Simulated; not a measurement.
**From PBE to G0W0: WS2 (layers cut from the bulk crystal)**

How far does one-shot GW move the PBE gap of WS2 (layers cut from the bulk crystal)?

Program: an electronic-structure code. Level of theory: PBE, then G0W0 on it, plane waves, PAW. Results are calculated unless marked as measured.

This is a report of a sequence of runs, with most program output left out.

### 1. The starting structure

The cell holds 9 atoms: 6 S and 3 W. Its edges and angles: a = 3.156 Å, b = 3.156 Å, c = 53.800 Å, α = 90.0°, β = 90.0°, γ = 120.0°. It derives from WS2. Regions: layer 1, 3 atoms (2 S and 1 W); layer 2, 3 atoms (2 S and 1 W); layer 3, 3 atoms (2 S and 1 W). Vacuum lies along c.

As a file:

```cif
data_structure
_symmetry_space_group_name_H-M 'P 1'
_symmetry_Int_Tables_number 1
_cell_length_a 3.1561
_cell_length_b 3.1561
_cell_length_c 53.8000
_cell_angle_alpha 90.000
_cell_angle_beta 90.000
_cell_angle_gamma 120.000
_cell_volume 464.11
loop_
_atom_site_label
_atom_site_type_symbol
_atom_site_fract_x
_atom_site_fract_y
_atom_site_fract_z
_atom_site_occupancy
S1 S 0.66667 0.33333 0.35779 1
W2 W 0.33333 0.66667 0.38710 1
S3 S 0.66667 0.33333 0.41637 1
S4 S 0.33333 0.66667 0.47074 1
W5 W 0.66667 0.33333 0.50000 1
S6 S 0.33333 0.66667 0.52926 1
S7 S 0.66667 0.33333 0.58363 1
W8 W 0.33333 0.66667 0.61290 1
S9 S 0.66667 0.33333 0.64221 1
```

The structure was relaxed with PBE-D3(BJ). The runs that relaxed it are not among those shown. Spin-orbit coupling is left out unless a step names it. The Coulomb interaction is cut off across the vacuum.

### 2. Bands along the symmetry lines

Levels along a band path and on the mesh show where this functional puts the band edges.

This step: DFT, PBE, plane waves, PAW; PAW set soft_1.

File input.yaml:

```yaml
crystal:
  lattice:
    - [3.1561069924, 0.0, 0.0]
    - [-1.5780534962, 2.7332688324, 0.0]
    - [0.0, 0.0, 53.8]
  atoms:
    - { symbol: S, position: [0.6666666667, 0.3333333333, 0.3577893293] }
    - { symbol: W, position: [0.3333333333, 0.6666666667, 0.3870972833] }
    - { symbol: S, position: [0.6666666667, 0.3333333333, 0.4163693837] }
    - { symbol: S, position: [0.3333333333, 0.6666666667, 0.4707397701] }
    - { symbol: W, position: [0.6666666667, 0.3333333333, 0.5] }
    - { symbol: S, position: [0.3333333333, 0.6666666667, 0.5292602299] }
    - { symbol: S, position: [0.6666666667, 0.3333333333, 0.5836306163] }
    - { symbol: W, position: [0.3333333333, 0.6666666667, 0.6129027167] }
    - { symbol: S, position: [0.6666666667, 0.3333333333, 0.6422106707] }
  periodic: [true, true, false]
kpoints:
  mp_grid: { grid: [9, 9, 1] }
  band_path:
    path:
      - [0, 0, 0]
      - [0.5, 0, 0]
      - [0.3333333333333, 0.3333333333333, 0]
      - [0, 0, 0]
    npoints: 10
hamiltonian:
  xc: pbe
  pseudopotentials: { kind: paw, paw: { folder: soft_1 } }
scf:
  occupations: { method: fermi_dirac, width: 0.02 }
  n_extra_bands: 7
output:
  eigenvalues: true
  write_density: true
  write_potential: true
  elf: true
  volumetric_format: npy
```

Command:

```console
$ dft run input.yaml --threads 2 --pin off --max-ram 73728MiB --backend cuda --events-out ev --progress --plain --runs-dir out --devices 1 --max-vram 13GiB
```

It took 7 s on 1 × NVIDIA H100 80GB HBM3 (shared by 6 runs) with 2 threads of AMD EPYC 7R13 (Zen 3), shared host; peak memory 1.1 GiB.

This step gave:

```
filled bands                    : 39
gap                             : 1.131 eV
valence top at                  : Γ
conduction bottom at            : k = (0.167, 0.167, 0.000)
least direct gap                : 1.853 eV
cell height                     : 53.8 Å
thickness between outer atoms   : 15.30 Å
ionisation potential (top face) : 5.130 eV
electron affinity (top face)    : 4.000 eV
```

Over mesh and path the gap is 1.131 eV, from k = Γ to k = (0.167, 0.167, 0.000). The least direct gap found is 1.853 eV, at k = (0.333, 0.333, 0.000). On the 9×9×1 mesh alone the same run gives 1.233 eV, so that mesh misses an edge of PBE: 1.233 − 1.131 = +0.102 eV. The program's warnings for this run: xc potential rough in thin density.

Electronic bands along the path, in eV, zero at the top of the highest nominally filled band:

```tsv
point	band 36	band 37	band 38	band 39	band 40	band 41	band 42	band 43
Γ	-1.90	-0.97	-0.37	0.00	2.35	2.35	2.36	2.36
halfway	-1.95	-1.53	-1.45	-1.42	1.50	1.79	1.92	2.02
M	-1.70	-1.62	-1.52	-1.46	2.39	2.41	2.42	2.70
halfway	-2.60	-1.12	-1.00	-0.91	2.03	2.08	2.11	2.78
K	-2.90	-0.66	-0.57	-0.49	1.36	1.38	1.38	2.22
halfway	-1.85	-1.47	-1.44	-1.43	1.13	1.44	1.77	2.16
Γ	-1.90	-0.97	-0.37	0.00	2.35	2.35	2.36	2.36
```

Valence density in the ca plane at fractional y = 0.333, with atoms of S and W within 0.2 Å of it. It is the smooth field of the valence electrons, not physical close to the nuclei.

Values in e/Å³, 5 rows by 16 columns, each cell a mean:
```
0.0 0.0 0.0 0.0 0.0 0.0 0.4 0.9 0.4 0.5 0.9 0.3 0.1 0.3 1.8 1.8
0.0 0.0 0.0 0.0 0.0 0.0 0.7 0.7 0.5 0.6 0.7 0.6 0.1 0.2 3.8 3.8
0.0 0.0 0.0 0.0 0.0 0.0 0.4 0.9 0.5 0.5 0.9 0.3 0.1 0.3 1.9 1.9
0.0 0.0 0.0 0.0 0.0 0.0 0.1 0.3 0.6 0.5 0.3 0.1 0.2 0.5 0.4 0.4
0.0 0.0 0.0 0.0 0.0 0.0 0.1 0.3 0.5 0.5 0.3 0.1 0.2 0.5 0.4 0.4
```
Columns run along c (16.0 Å, from fractional 0.22 to 0.52 of the cell), rows up along a (3.2 Å). Atoms in or near the plane, at fractional coordinates: S at (0.36, 0.67), S at (0.42, 0.67), W at (0.50, 0.67).

Electrostatic potential energy in the ca plane at fractional y = 0.333, with atoms of S and W within 0.2 Å of it. With pseudopotentials it is smooth inside the atoms' cores, unlike the true potential.

Ten even steps from '0' (-49 eV) to '9' (0 eV), each cell a mean:
```
99999999999999999975468878864479999998752236
99999999999999999830016888610038999998610004
99999999999999999721205888602117999998500002
99999999999999999840016888720038999998620004
99999999999999999986568777875579999988863347
99999999999999999999887656788999999877887788
99999999999999999999987545789999999877888888
99999999999999999998887666788899999888887778
```
Columns run along c (16.0 Å, from fractional 0.22 to 0.52 of the cell; values clipped at the 3rd and 97th percentile), rows up along a (3.2 Å). Atoms in or near the plane, at fractional coordinates: S at (0.36, 0.67), S at (0.42, 0.67), W at (0.50, 0.67).

### 3. G0W0 on the 9×9×1 mesh

G0W0 replaces the xc potential by a self-energy built once from the orbitals of the start. Levels are corrected in the window of bands that the input names, at points of the mesh.

This step: G0W0 on PBE, plane waves, PAW; PAW set soft_1.

input.yaml, the sections that differ from step 2:

```yaml
kpoints:
  mp_grid: { grid: [9, 9, 1] }
scf:
  occupations: { method: fixed }
  convergence: { dr2_threshold: 1.0e-10 }
gw:
  n_empty_bands: 617
  ecut_chi: 70.0
  qp_bands: [v3, c3]
  qp_kpoints: band_edges
  screening: { model: contour_deformation }
# crystal, hamiltonian: as in step 2
# output: removed
```

It took 1.9 min on 1 × NVIDIA H100 80GB HBM3 (shared by 6 runs) with 2 threads; peak memory 3.4 GiB; 2.5 min of CPU time.

Numbers from this step:

| Property | Result |
| --- | --- |
| bands summed | 656 |
| plane waves in the screening matrix | 601 |
| q-points in the mesh | 81 |
| G0W0 gap over the corrected points | 1.718 eV |
| k of the valence top | 0, 0, 0 |
| k of the conduction bottom | 0.1111, 0.2222, 0 |
| starting gap on the mesh | 1.233 eV |
| Z at the valence top | 0.7543 |
| Z at the conduction bottom | 0.7605 |
| least direct G0W0 gap over the corrected points | 2.436 eV |

Over 9 of 12 irreducible mesh points the G0W0 gap is 1.718 eV, from k = Γ to k = (0.111, 0.222, 0.000). The PBE gap of this run on the mesh is 1.233 eV. The two states that bound the G0W0 gap lie that far apart at the start, so the correction of the gap is 1.718 − 1.233 = +0.485 eV.

Labels follow the order of the start: v1 is the top filled band, c1 the lowest empty one; levels that stay degenerate share a row, the window can cut a multiplet, doubted levels are not marked in this list, bands outside the window were not corrected, and the list may be a part of the corrected levels. Levels before and after the correction, in eV, zero at the valence-band top of each column:

```tsv
	conduction bottom	valence top
Kohn-Sham	1.23	0.00
G0W0	1.72	0.00
```

```tsv
	level	occupation	energy (eV)
Kohn-Sham	Γ v3	2	-0.971
Kohn-Sham	Γ v2	2	-0.368
Kohn-Sham	Γ v1	2	0.000
Kohn-Sham	Γ c1-c2	0	2.353
Kohn-Sham	Γ c3	0	2.361
Kohn-Sham	(0.111 0.222 0) v3	2	-1.531
Kohn-Sham	(0.111 0.222 0) v2	2	-1.488
Kohn-Sham	(0.111 0.222 0) v1	2	-1.469
Kohn-Sham	(0.111 0.222 0) c1	0	1.233
Kohn-Sham	(0.111 0.222 0) c2	0	1.523
Kohn-Sham	(0.111 0.222 0) c3	0	1.830
G0W0	Γ v3	2	-1.100
G0W0	Γ v2	2	-0.438
G0W0	Γ v1	2	0.000
G0W0	Γ c1-c2	0	2.994
G0W0	Γ c3	0	3.005
G0W0	(0.111 0.222 0) v3	2	-1.618
G0W0	(0.111 0.222 0) v2	2	-1.585
G0W0	(0.111 0.222 0) v1	2	-1.553
G0W0	(0.111 0.222 0) c1	0	1.718
G0W0	(0.111 0.222 0) c2	0	2.057
G0W0	(0.111 0.222 0) c3	0	2.400
```

The parts of the quasiparticle energy for the two states that bound the G0W0 gap, in eV on the run's own scale (QP = start + Σx + Σc − Vxc, with Σc at the quasiparticle energy):

```tsv
edge	k	band	start	Σx	Σc	Vxc	Z	QP
valence top	Γ	39	−5.130	−19.309	0.707	−18.592	0.754	−5.140
conduction bottom	(0.111, 0.222, 0.000)	40	−3.898	−13.317	−3.524	−17.317	0.760	−3.422
```

### 4. Spin-orbit coupling in PBE

This run has two-component orbitals with spin-orbit coupling.

This step: DFT, PBE with spin-orbit coupling, plane waves, PAW; PAW set soft_1.

Changes to input.yaml since step 3:

```diff
@@ -18,13 +18,19 @@
   mp_grid: { grid: [9, 9, 1] }
+  band_path:
+    path:
+      - [0.0, 0.0, 0.0]
+      - [0.5, 0.0, 0.0]
+      - [0.3333333333, 0.3333333333, 0.0]
+      - [0.1666666667, 0.1666666667, 0.0]
+    npoints: 1
 hamiltonian:
   xc: pbe
-  pseudopotentials: { kind: paw, paw: { folder: soft_1 } }
+  pseudopotentials: { kind: paw_fr, paw: { folder: soft_1 } }
 scf:
-  occupations: { method: fixed }
-  convergence: { dr2_threshold: 1.0e-10 }
-gw:
-  n_empty_bands: 617
-  ecut_chi: 70.0
-  qp_bands: [v3, c3]
-  qp_kpoints: band_edges
-  screening: { model: contour_deformation }
+  occupations: { method: fermi_dirac, width: 0.02 }
+  n_extra_bands: 14
+magnetization:
+  noncollinear: true
+  spin_orbit: true
+output:
+  eigenvalues: true
```

Run time: 10 s. Hardware: 1 × NVIDIA H100 80GB HBM3 (shared by 6 runs) with 2 threads; peak memory 1.1 GiB; 11 s of CPU time.

Numbers from this step:

```yaml
gap: 1.076 eV
valence_top_at: Γ
conduction_bottom_at: k = (0.167, 0.167, 0.000)
least_direct_gap: 1.644 eV
cell_height: 53.8 Å
thickness_between_outer_atoms: 15.30 Å
ionisation_potential_top_face: 5.110 eV
electron_affinity_top_face: 4.034 eV
```

Over mesh and listed points the gap is 1.076 eV, from k = Γ to k = (0.167, 0.167, 0.000). The least direct gap found is 1.644 eV, at k = (0.333, 0.333, 0.000). On the 9×9×1 mesh alone the same run gives 1.177 eV, so that mesh misses an edge of PBE+SOC: 1.177 − 1.076 = +0.101 eV. PBE+SOC against PBE: 1.076 − 1.131 = −0.055 eV, with the same mesh, set of files (read in its fully relativistic form for the spin-orbit run) and cutoff, and both edges at the same k points. The spin-orbit run sees mesh and listed points alone, so its gap is an upper bound: the coupling can move an edge off these points, the more so as this crystal has no centre of inversion, and the change over the zone, its sign included where it is small, is not known.

### 5. Side by side

Each gap is the least one over the points named; times are wall times on shared hosts, not benchmarks. A G0W0 time includes the run's own self-consistent start. Runs with listed points see these and the mesh alone, so an edge that moves elsewhere is missed. Rows marked * are further runs, not shown as steps, whose inputs differ from the G0W0 step on the same start in the columns given; solver thresholds can differ too.

```tsv
level	mesh	files, cutoff	bands summed, screening	points	gap (eV)	valence top	conduction bottom	least direct gap (eV)	time
PBE	9×9×1	soft_1 PAW, 420 eV	-	mesh and path	1.131	Γ	(0.167, 0.167, 0.000)	1.853	7 s
PBE+SOC	9×9×1	soft_1 PAW, 420 eV	-	mesh and listed points	1.076	Γ	(0.167, 0.167, 0.000)	1.644	10 s
G0W0@PBE*	9×9×1	soft_1 PAW, 420 eV	285, 38 eV	9 of 12 irreducible mesh points	1.670	Γ	(0.111, 0.222, 0.000)	2.460	56 s
G0W0@PBE	9×9×1	soft_1 PAW, 420 eV	656, 70 eV	9 of 12 irreducible mesh points	1.718	Γ	(0.111, 0.222, 0.000)	2.436	1.9 min
```

### 6. Summary of results

```json
{
  "PBE gap over mesh and path": "1.131 eV, from k = Γ to k = (0.167, 0.167, 0.000)",
  "G0W0@PBE gap over 9 of 12 irreducible mesh points": "1.718 eV, from k = Γ to k = (0.111, 0.222, 0.000)",
  "PBE+SOC gap over mesh and listed points": "1.076 eV",
  "GW settings": "9×9×1 mesh, 617 empty bands, screening to 70 eV, PAW set soft_1 files",
  "known limits": "finite bands, screening cutoff and k mesh; no spin-orbit coupling in G0W0; screening cutoff under 40 eV in some runs"
}
```

**Reading.** Over 9 of 12 irreducible mesh points the G0W0 gap is 1.718 eV, from k = Γ to k = (0.111, 0.222, 0.000). The PBE gap of this run on the mesh is 1.233 eV. The two states that bound the G0W0 gap lie that far apart at the start, so the correction of the gap is 1.718 − 1.233 = +0.485 eV. The valence state moves by −5.140 − (−5.130) = −0.010 eV and the conduction state by −3.422 − (−3.898) = +0.476 eV, on the run's own scale; with 285 bands the edge states move by +0.338 and +0.775 eV, so the split between the edges depends on the bands and cutoff. Over mesh and path, PBE puts the conduction bottom at k = (0.167, 0.167, 0.000), where no G0W0 correction was computed. The G0W0 gap over the whole zone is therefore not known from this run; at its settings it can only be equal to or under the 1.718 eV found, and no correction is carried over from another point. For the start itself the gap is 1.131 eV over mesh and path and 1.233 eV on the mesh of the G0W0 run. From 285 bands and 38 eV to 656 bands and 70 eV the gap moves by 1.718 − 1.670 = +0.048 eV; bands and screening cutoff rise together, so their parts are not told apart. Two runs can't test a law of convergence, so the limit is not known. PBE+SOC against PBE: 1.076 − 1.131 = −0.055 eV, with the same mesh, set of files (read in its fully relativistic form for the spin-orbit run) and cutoff, and both edges at the same k points. The spin-orbit run sees mesh and listed points alone, so its gap is an upper bound: the coupling can move an edge off these points, the more so as this crystal has no centre of inversion, and the change over the zone, its sign included where it is small, is not known. What spin-orbit coupling does to the G0W0 levels was not computed, so no sum with the G0W0 gap is formed. The G0W0 runs are scalar-relativistic. No pair of G0W0 runs that differ in the mesh alone is shown (9×9×1 is a supercell whose nearest images lie 28 Å apart), so the error from the mesh is not known here. G0W0 is shown with one set of atomic data (soft_1 PAW), so the error from the files is not known here. A screening cutoff under 40 eV is crude: G0W0@PBE with 285 bands at 38 eV.

[Paths, hosts, dates, memory and timing lines, banners, echoed tables and standing remarks are left out of the program output.]

[Logs are printed without paths, hosts, clocks, repeated set-up lines and the standing remarks that a program may print on its own settings, such as how far it seeks lower states.]

[Runs of the session that timed out or met a known fault of the program may be left out.]

[Cells called generated may have been cut or substituted from an entry of the Crystallography Open Database or the Materials Project.]

[Hosts, paths, dates, database ids (printed as entryN), source tags and the programs' standing remarks are cut or masked in the printed files.]
